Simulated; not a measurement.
# H_i (antibonding, by As) in As2Ir (P2_1/c): charge-transition levels and formation energies, part 2 of 2

Charge states of H_i (antibonding, by As) in As2Ir (P2_1/c), set against the band edges. Model: a cell of 24 host atoms with 1 H put in.

Place-levels on PBEsol runs: charge-transition levels and formation energies with image-charge correction and potential alignment at the atomic sites; PAW set soft_1.

So far. Step 6 (Placing the levels, PBEsol, cutoff 350): Under PBEsol the gap is 0.76 eV, (+1/0) 0.78 (outside the gap), (0/−1) 0.73 eV; the steps are inverted, so the lowest state changes at (+1/−1) 0.75 eV; the stage before (PBEsol) gave a gap of 0.72 eV and levels within 0.02 eV of these.

### 8. place-levels, PBEsol, cutoff 520

Contents of qm1.s3/input.yaml:

```yaml
crystal:
  checkpoint: "../qm1.relax.run"
  host: checkpoint
total_charge: -1
basis:
  ecutwfc: 520
  xc_grid: 2
hamiltonian:
  xc: pbesol
  pseudopotentials: { kind: paw, paw: { folder: soft_1 }, xc_functional: pbe }
kpoints:
  mp_grid: { grid: [2, 2, 2], shift: [0.5, 0.5, 0.5] }
scf:
  occupations: { method: fermi_dirac, width: 0.01 }
  max_iter: 60
output:
  forces: true
  eigenvalues: true
  charged_corrections:
    epsilon: [[19.36, 0.0, -0.27], [0.0, 22.36, 0.0], [-0.27, 0.0, 19.19]]
    static_epsilon: [[26.76, 0.0, -0.14], [0.0, 29.56, 0.0], [-0.14, 0.0, 26.81]]
    defect_position: [0.32942, 0.240022, 0.380176]
checkpoint:
  write: "../qm1.s3.run"
  compress: false
  write_wavefunctions: false
  write_every: 100000
```

It took 16 s on 8 threads of Arm Neoverse V2, shared host; peak memory 2.6 GiB; 2.1 min of CPU time.

Contents of levels.s3.yaml:

```yaml
host:
  run: host.s3.run
  levels_from: { run: edges.s3.run }
states: [qm1.s3.run, q0_M1.s3.run, qp1.s3.run, qm1_M2.s3.run]
geometry_from:
  qm1.s3.run: qm1.relax.run
  q0_M1.s3.run: q0_M1.relax.run
  qp1.s3.run: qp1.relax.run
  qm1_M2.s3.run: qm1_M2.relax.run
  host.s3.run: host.relax.run
```

Run with:

```
dft place-levels levels.s3.yaml -- --threads 8 --pin off --max-ram 15073MiB
```

The job ended after 0.2 s (8 threads).

Under PBEsol the gap is 0.76 eV, (+1/0) 0.78 (outside the gap), (0/−1) 0.73 eV; the steps are inverted, so the lowest state changes at (+1/−1) 0.76 eV; the stage before (PBEsol) gave a gap of 0.76 eV and levels within 0.00 eV of these.

### 9. place-levels, PBEsol, cutoff 600

qm1.s4/input.yaml, as its differences from qm1.s3/input.yaml of step 8:

```diff
@@ -5,3 +5,3 @@
 basis:
-  ecutwfc: 520
+  ecutwfc: 600
   xc_grid: 2
@@ -23,3 +23,3 @@
 checkpoint:
-  write: "../qm1.s3.run"
+  write: "../qm1.s4.run"
   compress: false
```

Wall time 21 s (8 threads); peak memory 3.1 GiB; 2.6 min of CPU time.

Contents of levels.s4.yaml:

```yaml
host:
  run: host.s4.run
  levels_from: { run: edges.s4.run }
states: [qm1.s4.run, q0_M1.s4.run, qp1.s4.run, qm1_M2.s4.run]
geometry_from:
  qm1.s4.run: qm1.relax.run
  q0_M1.s4.run: q0_M1.relax.run
  qp1.s4.run: qp1.relax.run
  qm1_M2.s4.run: qm1_M2.relax.run
  host.s4.run: host.relax.run
```

Run with:

```
dft place-levels levels.s4.yaml -- --threads 8 --pin off --max-ram 15073MiB
```

Run time: 0.19 s. Hardware: 8 threads.

Under PBEsol the gap is 0.76 eV, (+1/0) 0.78 (outside the gap), (0/−1) 0.73 eV; the steps are inverted, so the lowest state changes at (+1/−1) 0.76 eV; the stage before (PBEsol) gave a gap of 0.76 eV and levels within 0.00 eV of these.

### 10. place-levels, PBEsol, cutoff 800

qm1.s5/input.yaml, as its differences from qm1.s4/input.yaml of step 9:

```diff
@@ -5,3 +5,3 @@
 basis:
-  ecutwfc: 600
+  ecutwfc: 800
   xc_grid: 2
@@ -23,3 +23,3 @@
 checkpoint:
-  write: "../qm1.s4.run"
+  write: "../qm1.s5.run"
   compress: false
```

It took 32 s on 8 threads; peak memory 4.3 GiB.

Contents of levels.s5.yaml:

```yaml
host:
  run: host.s5.run
  levels_from: { run: edges.s5.run }
states: [qm1.s5.run, q0_M1.s5.run, qp1.s5.run, qm1_M2.s5.run]
geometry_from:
  qm1.s5.run: qm1.relax.run
  q0_M1.s5.run: q0_M1.relax.run
  qp1.s5.run: qp1.relax.run
  qm1_M2.s5.run: qm1_M2.relax.run
  host.s5.run: host.relax.run
```

Run with:

```
dft place-levels levels.s5.yaml -- --threads 8 --pin off --max-ram 15073MiB
```

The job ended after 0.19 s (8 threads).

Under PBEsol the gap is 0.76 eV, (+1/0) 0.78 (outside the gap), (0/−1) 0.73 eV; the steps are inverted, so the lowest state changes at (+1/−1) 0.76 eV; the stage before (PBEsol) gave a gap of 0.76 eV and levels within 0.00 eV of these.

### 11. Side by side

Levels between neighbouring charges, in eV above each run's own valence top:

```tsv
	gap (eV)	(+1/0)	(0/−1)	CPU time a state at this stage (restarts are quicker than cold starts)
PBEsol, 2×2×2 shifted mesh	0.76	0.78	0.73	2.9 min
cutoff 250 eV	0.72	0.76	0.70	96 s
cutoff 350 eV	0.76	0.78	0.73	2.4 min
cutoff 460 eV	0.76	0.78	0.73	3.5 min
cutoff 520 eV	0.76	0.78	0.73	4.1 min
cutoff 600 eV	0.76	0.78	0.73	5.3 min
cutoff 800 eV	0.76	0.78	0.73	8 min
```

Cost of the single points in the series (mean over the states), on Arm Neoverse V2, shared host:

```tsv
setting	threads	wall time	peak memory (GiB)	SCF cycles	plane waves
cutoff 250 eV	8	13 s	1.9	10	3735
cutoff 350 eV	8	19 s	2.8	10	6233
cutoff 460 eV	8	27 s	4.0	10	9351
cutoff 520 eV	8	32 s	4.7	10	11243
cutoff 600 eV	8	42 s	5.5	10	13967
cutoff 800 eV	8	65 s	7.9	10	21463
```

### 12. Outcome

* gap of the host: 0.76 eV (PBEsol)
* level (plus 1/0): 0.78 eV above the valence top, past the conduction bottom, not a change between lowest states
* level (0/minus 1): 0.73 eV above the valence top, not a change between lowest states
* lowest of the charges placed, just above the valence top (0.02 eV): +1
* lowest of the charges placed, just below the conduction bottom (0.02 eV): +1
* lowest formation energy at mid-gap of the charges run, As-rich: 1.15 eV
* lowest formation energy at mid-gap of the charges run, Ir-rich: 1.15 eV

Of the charges placed (−1, 0 and +1), +1 is the lowest from 0.02 eV above the valence top to 0.02 eV below the conduction bottom, a gap of 0.76 eV. (+1/0) and (0/−1) lie 0.02 and 0.03 eV from a band edge, less than the doubt on such levels. Charges above +1 were not placed, so these runs say nothing of levels that involve them. States placed: +1 at 0 μB; 0 at 1 μB; −1 at 0 μB and 2 μB. Other spin states or structures, where not listed, weren't placed. Against the last setting (cutoff 800 eV) the levels differ by up to 0.02 eV at cutoff 250 eV, 0.00 eV at cutoff 350 eV, 0.00 eV at cutoff 460 eV, 0.00 eV at cutoff 520 eV, 0.00 eV at cutoff 600 eV; coarse members of the series are not the defect's levels. At charge −1, 0 and +1 the atom put in ends up to 1.2 Å from its starting place, so the name tells the start alone and the levels can join different sites. H is taken at its element; compounds, which aren't counted here, bound the chemical potentials and would shift these formation energies. Going from one point at (¼, ¼, ¼) to a 2×2×2 shifted mesh moves the levels that carry no band-filling term by up to 0.16 eV and formation energies against the elements by up to 0.34 eV. Limits: the images are only 6.7 Å apart; PBEsol makes the gap too small and tends to spread out bound carriers; spin–orbit coupling, which can matter with heavy atoms, is left out; force components of up to 0.50 eV/Å remain in a run at the final settings.

[Logs are printed without paths, hosts, clocks, repeated set-up lines and the standing remarks that a program may print on its own settings, such as how far it seeks lower states.]

[Hosts, paths, dates, database ids (printed as entryN), source tags and the programs' standing remarks are cut or masked in the printed files.]

[Where a table of states has a column of steps, it counts the stored structures, which are thinned; the runs took as many ionic steps or more.]

[A defect's name tells the site on which it was built; relaxed atoms can leave that site.]

[For some hosts the program warned that the k-mesh of the response run may be too coarse for force constants and the static dielectric constant; such warnings are not shown here.]
